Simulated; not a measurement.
**SiO2 (P3_121): Ta_Si, q = −1**

Wanted: the geometry of Ta_Si at charge −1 in SiO2 (P3_121), and the states that it brings. We take a cell of 72 host atoms with 1 Si taken out and 1 Ta put in.

Calculated with an electronic-structure code; plane-wave PAW DFT, r2SCAN; relaxation and single points of a defect supercell at fixed charge in a uniform background.

**1. Set-up**

The cell holds 72 atoms: 23 Si, 48 O and 1 Ta. Its edges and angles: a = 9.842 Å, b = 9.842 Å, c = 10.833 Å, α = 90.0°, β = 90.0°, γ = 120.0°. It derives from SiO2 (space group P3_121). Nearest the centre at fractional (0.266, 0.266, 0.500): Ta10 at 0.00 Å, O9 at 1.61 Å, O14 at 1.61 Å, O16 at 1.62 Å, O4 at 1.62 Å, Si30 at 3.06 Å, Si38 at 3.06 Å, Si12 at 3.06 Å. The cell carries charge −1.

Coordinates:

```xyz
72
Lattice="9.8422 0.0000 0.0000 -4.9211 8.5236 0.0000 0.0000 0.0000 10.8331" Properties=species:S:1:pos:R:3 pbc="T T T"
Si    1.3066    2.2631    0.0000
Si   -1.1539    1.9987    3.6110
Si    2.3079    0.0000    1.8055
O     0.3072    1.7610    4.2497
O     0.7818    3.6474    0.6387
O    -1.0891    3.1152    2.4442
O     1.3715    1.1466    1.1668
O     3.2424    0.6144    2.9723
O     2.7678    2.5008    4.7778
Ta    1.3066    2.2631    5.4165
Si   -1.1539    1.9987    9.0276
Si    2.3079    0.0000    7.2220
O     0.3072    1.7610    9.6663
O     0.7818    3.6474    6.0552
O    -1.0891    3.1152    7.8608
O     1.3715    1.1466    6.5833
O     3.2424    0.6144    8.3889
O     2.7678    2.5008   10.1944
Si   -1.1539    6.5249    0.0000
Si   -3.6145    6.2605    3.6110
Si   -0.1527    4.2618    1.8055
O    -2.1533    6.0228    4.2497
O    -1.6787    7.9092    0.6387
O    -3.5496    7.3770    2.4442
O    -1.0891    5.4084    1.1668
O     0.7818    4.8762    2.9723
O     0.3072    6.7626    4.7778
Si   -1.1539    6.5249    5.4165
Si   -3.6145    6.2605    9.0276
Si   -0.1527    4.2618    7.2220
O    -2.1533    6.0228    9.6663
O    -1.6787    7.9092    6.0552
O    -3.5496    7.3770    7.8608
O    -1.0891    5.4084    6.5833
O     0.7818    4.8762    8.3889
O     0.3072    6.7626   10.1944
Si    6.2277    2.2631    0.0000
Si    3.7672    1.9987    3.6110
Si    7.2290    0.0000    1.8055
O     5.2283    1.7610    4.2497
O     5.7029    3.6474    0.6387
O     3.8320    3.1152    2.4442
O     6.2926    1.1466    1.1668
O     8.1635    0.6144    2.9723
O     7.6889    2.5008    4.7778
Si    6.2277    2.2631    5.4165
Si    3.7672    1.9987    9.0276
Si    7.2290    0.0000    7.2220
O     5.2283    1.7610    9.6663
O     5.7029    3.6474    6.0552
O     3.8320    3.1152    7.8608
O     6.2926    1.1466    6.5833
O     8.1635    0.6144    8.3889
O     7.6889    2.5008   10.1944
Si    3.7672    6.5249    0.0000
Si    1.3066    6.2605    3.6110
Si    4.7684    4.2618    1.8055
O     2.7678    6.0228    4.2497
O     3.2424    7.9092    0.6387
O     1.3715    7.3770    2.4442
O     3.8320    5.4084    1.1668
O     5.7029    4.8762    2.9723
O     5.2283    6.7626    4.7778
Si    3.7672    6.5249    5.4165
Si    1.3066    6.2605    9.0276
Si    4.7684    4.2618    7.2220
O     2.7678    6.0228    9.6663
O     3.2424    7.9092    6.0552
O     1.3715    7.3770    7.8608
O     3.8320    5.4084    6.5833
O     5.7029    4.8762    8.3889
O     5.2283    6.7626   10.1944
```

Known beforehand: the electronic dielectric constant, (2.49, 2.49, 2.52), and the static one, (4.64, 4.64, 4.86), computed on the host (DFPT, PBEsol, on the r2SCAN cell), and a cell off the functional's own equilibrium shifts the ionic part.

The cell's shortest repeat is 9.8 Å.

**2. Relaxation, r2SCAN**

Each atom starts 0.05 Å or so off its site in a random direction: a symmetric start keeps its symmetry, and would miss off-centre moves and Jahn–Teller distortions. Forces are taken at one point at (¼, ¼, ¼). The cell holds 1 electron more than the neutral one, with a uniform background that keeps it neutral on the whole.

The input, qm1.relax/input.yaml:

```yaml
crystal:
  lattice:
    - [4.92110207, 0.0, 0.0]
    - [-2.46055103, 4.2617994, 0.0]
    - [0.0, 0.0, 5.41653476]
  atoms:
    - { symbol: Si, position: [0.53102872, 0.53102872, 0.0] }
    - { symbol: Si, position: [0.0, 0.46897128, 0.66666667] }
    - { symbol: Si, position: [0.46897128, 0.0, 0.33333333] }
    - { symbol: O, position: [0.26903805, 0.413213, 0.78458424] }
    - { symbol: O, position: [0.586787, 0.85582505, 0.11791757] }
    - { symbol: O, position: [0.14417495, 0.73096195, 0.4512509] }
    - { symbol: O, position: [0.413213, 0.26903805, 0.21541576] }
    - { symbol: O, position: [0.73096195, 0.14417495, 0.5487491] }
    - { symbol: O, position: [0.85582505, 0.586787, 0.88208243] }
  supercell: [2, 2, 2]
  defects: [{ substitution: { at: 9, symbol: Ta } }]
total_charge: -1
basis:
  ecutwfc: 500
  xc_grid: 2
hamiltonian:
  xc: r2scan
  pseudopotentials: { kind: paw, paw: { folder: soft_1 } }
kpoints:
  mp_grid: { grid: [1, 1, 1], shift: [0.25, 0.25, 0.25] }
scf:
  occupations: { method: fixed }
  max_iter: 100
output:
  forces: true
  charged_corrections: { epsilon: [2.49, 2.49, 2.52], static_epsilon: [4.64, 4.64, 4.86] }
relax:
  f_tol: 0.02
  max_steps: 80
  random_displacement: { amplitude: 0.05, seed: 5318 }
checkpoint:
  write: "../qm1.relax.run"
  compress: false
  write_wavefunctions: true
  write_every: 100000
```

On the command line:

```
dft run input.yaml --threads 4 --pin off --max-ram 15073MiB --backend cpu --events-out ev --progress --plain --runs-dir out
```

Numbers of over 12 decimals in the logs are rounded to 6 here.

Output:

```text
[... repeated set-up lines and file paths are left out, and long positions are rounded to six places ...]
Engine: dft, aarch64-unknown-linux-gnu
Pseudopotentials: kind: paw
Pseudopotential: Si, paw, valence charge 4, recommended cutoff 500 eV (meta_gga), soft_1/Si.paw
Pseudopotential: O, paw, valence charge 6, recommended cutoff 500 eV (meta_gga), soft_1/O.paw
Pseudopotential: Ta, paw, valence charge 13, recommended cutoff 500 eV (meta_gga), soft_1/Ta.paw
Functional definition: r2SCAN
  parameter k0 = 0.174
  parameter k1 = 0.065
  parameter a1 = 4.9479
  exchange = r2scan_x(k0 = k0, k1 = k1, a1 = a1)
  correlation = r2scan_c
Crystal: 72 atoms, lattice volume = 908.797 Å³
Basis set: ecut = 500 eV, 23025 PW (Γ), exchange–correlation on 144×144×160 points (8 copies of the dense FFT grid, shifted against one another)
Bands: 269, of which v1, the nominal top of the filled ones, is band 197 counted from 1 (196 counted from 0)
Symmetry: 1 space group operations
k-points: 1
Non-local potential: Si, projectors of the file, l = 0: 2, l = 1: 2, l = 2: 1
Non-local potential: O, projectors of the file, l = 0: 2, l = 1: 2, l = 2: 1
Non-local potential: Ta, projectors of the file, l = 0: 3, l = 1: 2, l = 2: 2, l = 3: 1
PAW form: soft (Blöchl's): semilocal exchange-correlation on the pseudo side does not see the compensation charge
PAW frozen core: Si, regenerated for the run's functional (the file was generated under x = pbe(κ = 0.804, μ = 0.219515), c = pbe(β = 0.066725))
PAW frozen core: O, regenerated for the run's functional (the file was generated under x = pbe(κ = 0.804, μ = 0.219515), c = pbe(β = 0.066725))
PAW frozen core: Ta, regenerated for the run's functional (the file was generated under x = pbe(κ = 0.804, μ = 0.219515), c = pbe(β = 0.066725))
PAW one-centre angular grid: Si, 302 points (default); XC on 160 Gauss nodes
PAW one-centre angular grid: O, 302 points (default); XC on 160 Gauss nodes
PAW one-centre angular grid: Ta, 590 points (default); XC on 160 Gauss nodes
Initial density: superposition of atomic densities (chi_scale 0.1, normalization cell, long waves kept (reshape's long-wave potential 0.47 eV rms))
Initial wavefunctions: pseudopotential atomic-orbital guess
Functional: x = r2scan, c = r2scan; τ floored in thin density (d = 2e-4 eV/Å³)
SCF iter   1: F=—  HF=-52037.796901 eV  |F-HF|=—  |Δ(HF+E_count)|=         —  Δρ=1.29e-1  dr2=1.62e2  dr2_τ=1.85e1  ethr=3.10e-3  ⟨swp⟩=5.0  Hψ=880  notcnv=0  defer=67
preconditioner: auto → Resta (q_TF=auto, 2.374 Å⁻¹)  ε∞=3.0  [insulator: Δε(μ)=0.146 eV  Ē_g=14.922 eV  n_scr=212 (ndim 8)  ℏωp=21.0 eV  f_vac=0.004  ε∞_Penn≈3.0]
SCF iter   2: F=—  HF=-52000.546049 eV  |F-HF|=—  |Δ(HF+E_count)|=    3.73e1  Δρ=4.39e-2  dr2=9.63e0  dr2_τ=3.86e0  ethr=3.10e-3  ⟨swp⟩=4.0  Hψ=638  notcnv=0  defer=69
SCF iter   3: F=—  HF=-52003.547527 eV  |F-HF|=—  |Δ(HF+E_count)|=    3.00e0  Δρ=2.29e-2  dr2=2.34e0  dr2_τ=2.60e-1  ethr=2.44e-3  ⟨swp⟩=3.0  Hψ=285  notcnv=0  defer=70
SCF iter   4: F=—  HF=-52004.084469 eV  |F-HF|=—  |Δ(HF+E_count)|=   5.37e-1  Δρ=4.55e-3  dr2=1.82e-1  dr2_τ=4.02e-2  ethr=5.95e-4  ⟨swp⟩=4.0  Hψ=479  notcnv=0  defer=70
SCF iter   5: F=—  HF=-52004.063179 eV  |F-HF|=—  |Δ(HF+E_count)|=   2.13e-2  Δρ=1.20e-3  dr2=9.12e-3  dr2_τ=1.43e-3  ethr=4.62e-5  ⟨swp⟩=3.0  Hψ=402  notcnv=0  defer=70
SCF iter   6: F=—  HF=-52004.068339 eV  |F-HF|=—  |Δ(HF+E_count)|=   5.16e-3  Δρ=4.23e-4  dr2=1.35e-3  dr2_τ=1.62e-4  ethr=2.32e-6  ⟨swp⟩=2.0  Hψ=433  notcnv=0  defer=70
SCF iter   7: F=—  HF=-52004.068986 eV  |F-HF|=—  |Δ(HF+E_count)|=   6.47e-4  Δρ=1.07e-4  dr2=9.65e-5  dr2_τ=1.13e-5  ethr=3.42e-7  ⟨swp⟩=2.0  Hψ=366  notcnv=0  defer=70
SCF iter   8: F=—  HF=-52004.069016 eV  |F-HF|=—  |Δ(HF+E_count)|=   3.01e-5  Δρ=3.83e-5  dr2=1.10e-5  dr2_τ=1.33e-6  ethr=2.54e-9  ⟨swp⟩=6.0  Hψ=1000  notcnv=0
SCF iter   9: F=-52004.069018 eV  HF=-52004.069018 eV  |F-HF|=3.97e-7  |Δ(HF+E_count)|=   2.23e-6  Δρ=1.44e-5  dr2=1.66e-6  dr2_τ=1.96e-7  ethr=2.54e-9  ⟨swp⟩=5.0  Hψ=813  notcnv=0
SCF 1 converged in 9 iterations: F = -52004.069018 eV  dr2 = 1.66e-6
  greatest PAW one-centre occupation: 1.000 electrons in one spin orbital (limit 2), on the Ta atom at site 9 (counted from 0), in its partial waves of l = 0
relax step   1: F+E_penalty+E_count = -52004.06901793 eV  Δ(F+E_penalty+E_count) = +0.000e0 eV  max|allowed force component| = 1.854e1 eV/Å  Δτ_max = 0.0000 Å  (9 SCF iters, dr2 threshold 1.00e-5 eV, accepted)
[... the SCF cycles and remarks between the steps are left out from here to the last step ...]
relax step   2: F+E_penalty+E_count = -52012.50366044 eV  Δ(F+E_penalty+E_count) = -8.435e0 eV  max|allowed force component| = 5.014e0 eV/Å  Δτ_max = 0.1991 Å  (16 SCF iters, dr2 threshold 1.00e-4 eV, accepted)
relax step   3: F+E_penalty+E_count = -52015.74201363 eV  Δ(F+E_penalty+E_count) = -3.238e0 eV  max|allowed force component| = 1.605e0 eV/Å  Δτ_max = 0.1890 Å  (9 SCF iters, dr2 threshold 1.00e-4 eV, accepted)
relax step   4: F+E_penalty+E_count = -52016.85193615 eV  Δ(F+E_penalty+E_count) = -1.110e0 eV  max|allowed force component| = 1.710e0 eV/Å  Δτ_max = 0.2000 Å  (7 SCF iters, dr2 threshold 1.00e-4 eV, accepted)
relax step   5: F+E_penalty+E_count = -52017.52779072 eV  Δ(F+E_penalty+E_count) = -6.759e-1 eV  max|allowed force component| = 1.263e0 eV/Å  Δτ_max = 0.1974 Å  (7 SCF iters, dr2 threshold 1.00e-4 eV, accepted)
relax step   6: F+E_penalty+E_count = -52017.77781357 eV  Δ(F+E_penalty+E_count) = -2.500e-1 eV  max|allowed force component| = 1.538e0 eV/Å  Δτ_max = 0.2000 Å  (6 SCF iters, dr2 threshold 1.00e-4 eV, accepted)
relax step   7: F+E_penalty+E_count = -52017.96823505 eV  Δ(F+E_penalty+E_count) = -1.904e-1 eV  max|allowed force component| = 3.091e-1 eV/Å  Δτ_max = 0.0611 Å  (5 SCF iters, dr2 threshold 1.00e-4 eV, accepted)
relax step   8: F+E_penalty+E_count = -52017.96884136 eV  Δ(F+E_penalty+E_count) = -6.063e-4 eV  max|allowed force component| = 3.404e-1 eV/Å  Δτ_max = 0.2000 Å  (7 SCF iters, dr2 threshold 5.97e-6 eV, accepted)
relax step   9: F+E_penalty+E_count = -52018.04091191 eV  Δ(F+E_penalty+E_count) = -7.207e-2 eV  max|allowed force component| = 1.117e-1 eV/Å  Δτ_max = 0.1279 Å  (7 SCF iters, dr2 threshold 7.24e-6 eV, accepted)
relax step  10: F+E_penalty+E_count = -52018.04716310 eV  Δ(F+E_penalty+E_count) = -6.251e-3 eV  max|allowed force component| = 4.782e-2 eV/Å  Δτ_max = 0.0283 Å  (7 SCF iters, dr2 threshold 1.34e-6 eV, accepted)
relax step  11: F+E_penalty+E_count = -52018.04752948 eV  Δ(F+E_penalty+E_count) = -3.664e-4 eV  max|allowed force component| = 3.576e-2 eV/Å  Δτ_max = 0.0107 Å  (7 SCF iters, accepted)
SCF iter   1: F=—  HF=-52018.045728 eV  |F-HF|=—  |Δ(HF+E_count)|=         —  Δρ=4.37e-4  dr2=1.39e-3  dr2_τ=1.01e-2  ethr=1.93e-6  ⟨swp⟩=5.0  Hψ=536  notcnv=0  defer=70
SCF iter   2: F=—  HF=-52018.046976 eV  |F-HF|=—  |Δ(HF+E_count)|=   1.25e-3  Δρ=2.33e-4  dr2=2.78e-4  dr2_τ=2.17e-5  ethr=3.53e-7  ⟨swp⟩=2.0  Hψ=476  notcnv=0  defer=70
SCF iter   3: F=—  HF=-52018.046980 eV  |F-HF|=—  |Δ(HF+E_count)|=   4.44e-6  Δρ=6.59e-5  dr2=2.62e-5  dr2_τ=5.29e-6  ethr=7.04e-8  ⟨swp⟩=2.0  Hψ=401  notcnv=0  defer=65
SCF iter   4: F=—  HF=-52018.047757 eV  |F-HF|=—  |Δ(HF+E_count)|=   7.77e-4  Δρ=2.10e-5  dr2=2.46e-6  dr2_τ=3.49e-7  ethr=6.64e-9  ⟨swp⟩=2.0  Hψ=399  notcnv=0  defer=64
SCF iter   5: F=—  HF=-52018.047758 eV  |F-HF|=—  |Δ(HF+E_count)|=   7.65e-7  Δρ=8.37e-6  dr2=4.68e-7  dr2_τ=5.26e-8  ethr=6.24e-10  ⟨swp⟩=2.0  Hψ=356  notcnv=0  defer=64
SCF iter   6: F=-52018.047758 eV  HF=-52018.047758 eV  |F-HF|=1.89e-8  |Δ(HF+E_count)|=   1.64e-7  Δρ=3.27e-6  dr2=7.62e-8  dr2_τ=7.70e-9  ethr=2.54e-11  ⟨swp⟩=5.0  Hψ=945  notcnv=0
SCF 12 converged in 6 iterations: F = -52018.047758 eV  dr2 = 7.62e-8
relax step  12: F+E_penalty+E_count = -52018.04775769 eV  Δ(F+E_penalty+E_count) = -2.282e-4 eV  max|allowed force component| = 5.694e-3 eV/Å  Δτ_max = 0.0063 Å  (6 SCF iters, accepted)
NSCF: frozen V_eff on 1 k-points
the band table was solved once a step of the walk had ended and its energy, with any forces and stress, was formed, with the checks that follow a solve (1426 applications of the Hamiltonian). They found nothing against the state; [...]
iter 1 solved again at ethr=1.93e-11 eV; its pass at ethr=3.10e-3 eV (dr2=7.61e-8 eV) is discarded
SCF iter   1: F=—  HF=-52018.047758 eV  |F-HF|=—  |Δ(HF+E_count)|=         —  Δρ=3.27e-6  dr2=7.61e-8  dr2_τ=7.70e-9  ethr=1.93e-11  ⟨swp⟩=1.0  Hψ=749  notcnv=0
SCF iter   2: F=-52018.047758 eV  HF=-52018.047758 eV  |F-HF|=9.15e-9  |Δ(HF+E_count)|=  3.35e-10  Δρ=1.13e-6  dr2=1.38e-8  dr2_τ=1.60e-9  ethr=1.93e-11  ⟨swp⟩=4.0  Hψ=798  notcnv=0
SCF 13 converged in 2 iterations: F = -52018.047758 eV  dr2 = 1.38e-8
NSCF: frozen V_eff on 1 k-points
the band table was solved once a step of the walk had ended and its energy, with any forces and stress, was formed, with the checks that follow a solve (929 applications of the Hamiltonian). They found nothing against the state; [...]
SCF converged after 2 iterations
Free energy (F): -52018.047758 eV
Harris-Foulkes:  -52018.047758 eV  (|F-HF|=9.15e-9)
Internal energy: -52018.047758 eV  (E = F + TS)
E sigma→0 (E₀):  -52018.047758 eV
Fermi energy:    7.193073 eV
--- Per-component energies (eV) ---
  E_band       = -2116.663205
  E_kinetic    = 9760.303864
  E_local      = -24386.671984  (includes V_loc(G=0)·N_el)
  E_nonlocal   = 2964.522422
  E_hartree    = 8979.735109
  E_xc         = -4982.095242
  E_vxc        = -6441.500976  (∫ρ·V_xc dr)
  E_paw        = -28218.820694  (= ΣΔE_a)
  E_vpaw       = -2372.424518  (= ΣTr[D̂ρ^β])
  E_aug_tail   = 0.013723  (compensation charges beyond the density's cutoff)
  E_vtau       = 399.624601  (kinetic-family band-sum trace: ∫τ·v_τ [+ j·A + Jᵃ·Aᵃ] dr)
  E_ewald      = -16130.987282
  E_core_change = -4.047673  (= ΣΔE_core)
  E_smearing   = -0.000000  (= −TS)
  E_closure    = -0.000000  (closes the sum)
  E_deformation_potential = -12.112545  (in the stress; not in F)
  Σ components = -52018.047758   (vs F -52018.047758, Δ=0.00e0)
--- Forces (eV/Å), atoms counted from 1 ---
  atom   1  Si    -0.00037198     0.00031957     0.00161670
  atom   2  Si    -0.00459188    -0.00077703    -0.00081598
  [... 1 atom left out ...]
  atom   4  O      0.00283898    -0.00055551     0.00246951
  [... 4 atoms left out ...]
  atom   9  O      0.00111625     0.00048493    -0.00101430
  atom  10  Ta     0.00171652     0.00257338     0.00051682
  [... 1 atom left out ...]
  atom  12  Si    -0.00003363    -0.00567004     0.00262284
  [... 1 atom left out ...]
  atom  14  O     -0.00122913    -0.00088340     0.00012178
  [... 1 atom left out ...]
  atom  16  O     -0.00238975    -0.00278415    -0.00040265
  [... 13 atoms left out ...]
  atom  30  Si    -0.00232786     0.00313756     0.00111486
  [... 1 atom left out ...]
  atom  32  O     -0.00080217     0.00360557     0.00194171
  [... 5 atoms left out ...]
  atom  38  Si     0.00098682     0.00085875    -0.00348015
  [... 34 atoms left out ...]
  max |Σ_I F_I| component: 2.51e-3 eV/Å
--- Charged-cell corrections in eV (Makov–Payne, q = -1.000 e, ε = [4.640, 4.640, 4.860]) ---
  F (periodic)     = -52018.047758  (uncorrected; the corrections below are reported, never added to it)
  E_corr1          = +0.447975  (monopole, q²α_M/2ε̄L, of the cell on which ε is isotropic)
  F Makov-Payne    = -52017.599783  (F + E_corr1; no measured alignment; for a localised charge, not one spread in a band: unchecked)
  no potential alignment in this run, which stands beside a crystal: run the host's input off dft write-host-input, and read the two finished runs by dft place-levels (neither reads a slab, a wire or a sheet, whose cell leaves a vacuum)
--- Band table (eV) ---
  k-point 0: bands = ["-63.8315", "-30.1272", "-30.0900", "-29.3084", [... 261 left out ...] "15.0292", "15.0665", "15.1365", "15.1932"]
--- Relaxed structure (12 steps of the walk, 12 accepted, 0 SCFs on fresh bases) ---
  F+E_penalty+E_count = -52018.04775769 eV   max|allowed force component| = 5.694e-3 eV/Å
  atoms:
    - { symbol: Si, position: [0.268203, 0.268400, -0.000401] }
    - { symbol: Si, position: [0.000395, 0.221561, 0.333635] }
    [... 1 atom left out ...]
    - { symbol: O, position: [0.114289, 0.155114, 0.372922] }
    [... 4 atoms left out ...]
    - { symbol: O, position: [0.450361, 0.353055, 0.391834] }
    - { symbol: Ta, position: [0.270100, 0.270392, 0.499599] }
    [... 1 atom left out ...]
    - { symbol: Si, position: [0.221218, 0.000596, 0.665558] }
    [... 1 atom left out ...]
    - { symbol: O, position: [0.352804, 0.450629, 0.607426] }
    [... 1 atom left out ...]
    - { symbol: O, position: [0.154906, 0.114610, 0.626310] }
    [... 13 atoms left out ...]
    - { symbol: Si, position: [0.246410, 0.507549, 0.677186] }
    [... 1 atom left out ...]
    - { symbol: O, position: [0.279819, 0.923676, 0.559652] }
    [... 5 atoms left out ...]
    - { symbol: Si, position: [0.507278, 0.246643, 0.322097] }
    [... 34 atoms left out ...]
```

It took 3.9 min on 4 threads of Arm Neoverse V1, shared host; peak memory 2.2 GiB; 15 min of CPU time.

The steps of the relaxation:

```
step  energy less that of the first step (eV)  largest force component (eV/Å)
   1                                   0.0000                         18.5442
   2                                  -8.4346                          5.0144
   3                                 -11.6730                          1.6050
   4                                 -12.7829                          1.7102
   5                                 -13.4588                          1.2626
   6                                 -13.7088                          1.5377
   7                                 -13.8992                          0.3091
   8                                 -13.8998                          0.3404
   9                                 -13.9719                          0.1117
  10                                 -13.9781                          0.0478
  11                                 -13.9785                          0.0358
  12                                 -13.9787                          0.0057
```

The atoms that moved most (Å, from the sites as typed, ahead of the random displacement, the mean shift of all atoms taken out):

```csv
atom,dx,dy,dz,length
O14,0.473,0.190,0.529,0.735
O9,-0.072,0.505,-0.529,0.735
O4,0.055,-0.442,-0.206,0.491
O16,-0.410,-0.173,0.206,0.491
O35,-0.293,0.131,0.309,0.445
O42,0.259,-0.188,-0.308,0.445
O36,0.014,0.176,0.149,0.231
O41,0.144,0.100,-0.149,0.230
```

The largest force component ends at 0.0057 eV/Å, within the tolerance of 0.02 eV/Å. The energy fell by 13.98 eV, counted from the randomly displaced start.

Neighbours of Ta10 at the end:

| atom | distance (Å) |
| --- | --- |
| O9 | 1.931 |
| O14 | 1.931 |
| O16 | 1.945 |
| O4 | 1.945 |
| Si2 | 3.039 |
| Si12 | 3.039 |
| Si38 | 3.122 |
| Si30 | 3.122 |

[end of part 1 of 2]

[Logs are printed without paths, hosts, clocks, repeated set-up lines and the standing remarks that a program may print on its own settings, such as how far it seeks lower states.]

[Hosts, paths, dates, database ids (printed as entryN), source tags and the programs' standing remarks are cut or masked in the printed files.]

[A defect's name tells the site on which it was built; relaxed atoms can leave that site.]

[For some hosts the program warned that the k-mesh of the response run may be too coarse for force constants and the static dielectric constant; such warnings are not shown here.]
